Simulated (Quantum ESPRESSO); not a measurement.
## AlN (F-43m): modes at Γ and the response to a field

Aim: the zone-centre modes of AlN (F-43m).

Method: DFT LDA, scalar-relativistic, plane waves, PseudoDojo norm-conserving pseudopotentials, in Quantum ESPRESSO 7.5.

## Step 1: The structure

The structure is cubic, space group F-43m (No. 216). The conventional cell has a = 4.368 Å, b = 4.368 Å, c = 4.368 Å, α = 90.00°, β = 90.00°, γ = 90.00°. Al has 4 N at 1.89 Å nearest. Nearest to N lie 4 Al at 1.89 Å. Farther neighbours and most contacts between anions are not listed.

Structure file:

```
Al N
1.0
    -2.18399    0.00000    2.18399
     0.00000    2.18399    2.18399
    -2.18399    2.18399    0.00000
Al N
1 1
Cartesian
  0.0000 0.0000 0.0000
  -3.2760 3.2760 3.2760
```

## Step 2: A first look

A cheap run with smearing and empty bands tells whether the crystal has a gap, which decides between fixed occupations and smearing later on.

Input file probe.in:

```
&CONTROL
  calculation = 'scf'
  prefix      = 'x'
  outdir      = './tmp'
  pseudo_dir  = './pseudo'
  tprnfor     = .true.
  tstress     = .true.
  verbosity   = 'high'
/
&SYSTEM
  ibrav       = 2
  celldm(1)   = 8.25429937
  nat         = 2
  ntyp        = 2
  ecutwfc     = 92.0
  occupations = 'smearing'
  smearing    = 'gaussian'
  degauss     = 0.01
/
&ELECTRONS
  conv_thr         = 1.0d-07
  mixing_beta      = 0.7
  electron_maxstep = 100
/
ATOMIC_SPECIES
 Al     26.9815  Al.upf
 N      14.0070  N.upf
ATOMIC_POSITIONS crystal
 Al     0.000000000   0.000000000   0.000000000
 N      0.750000000   0.750000000   0.750000000
K_POINTS automatic
 8 8 8 0 0 0
```

Command:

```console
$ OMP_NUM_THREADS=1 mpirun -n 4 pw.x -nk 4 -in probe.in > probe.out
```

Then come: relaxing the cell and atoms; ground state; linear response at Γ; modes with the sum rule; the LO-TO splitting (1 0 0). Settings of the main run: cutoff 92 Ry, 8×8×8 k-mesh, fixed occupations, response threshold 1.00e-18, field response on, q point (0, 0, 0).

Before running: what should come out for the highest optical zone-centre mode and highest mode moved by the LO-TO term?

At the LDA level the optical modes of AlN (F-43m) at the zone centre (no LO-TO term) lie at 669 cm⁻¹. Along the directions run, the highest mode that the macroscopic field moves lies at 906 cm⁻¹. Lattice motion raises the mean dielectric constant from 4.5 to 8.247.

```
volume per atom                                                        : 10.2 Å³
gap on the k-mesh                                                      : 3.27 eV
highest optical zone-centre mode (no LO-TO term)                       : 669.5 cm⁻¹
highest mode moved by the LO-TO term                                   : 906.3 cm⁻¹
mean high-frequency dielectric constant                                : 4.5
largest Born charge in size (third of the trace)                       : 2.53 e
mean static dielectric constant                                        : 8.25
imaginary optical modes at the zone centre (no q mesh in this session) : none
```

The Born charge of Al is 2.528 e against a formal charge of +3, somewhat under it. The Lyddane-Sachs-Teller relation holds: (ωLO/ωTO)² is 1.83 and ε₀/ε∞ is 1.83. These are harmonic frequencies at zero temperature: anharmonic shifts and linewidths and thermal expansion are left out. The structure comes from a database and need not be the phase that is stable at ambient conditions.

Measured cost of this study's runs, whether or not they are used above (LDA, AlN, 2 atoms, k-mesh 8×8×8), on shared hosts:

| program | run | cutoff | hardware | runs | wall time |
| --- | --- | --- | --- | --- | --- |
| Quantum ESPRESSO's pw.x | SCF | 92 Ry | 4 MPI ranks of Arm Neoverse V1 | 2 | 3 to 3.8 s each |
| Quantum ESPRESSO's pw.x | cell relaxation | 110 Ry | 4 MPI ranks of Arm Neoverse V1 | 1 | 16 s |
| Quantum ESPRESSO's ph.x | phonons by linear response | 92 Ry | 4 MPI ranks of Arm Neoverse V1 | 1 | 30 s |
| Quantum ESPRESSO's dynmat.x | zone-centre modes, IR and Raman | 92 Ry | 1 thread of Arm Neoverse V1 | 2 | 0.47 s each |

Each time is that of one step. Some steps read the files of earlier runs, which need not all be listed here.

[Host names and launcher messages were left out of these logs when they were recorded.]

[Logs are printed without paths, hosts, clocks, repeated set-up lines and the standing remarks that a program may print on its own settings, such as how far it seeks lower states.]

[Hosts, paths, dates, database ids (printed as entryN), source tags and the programs' standing remarks are cut or masked in the printed files.]
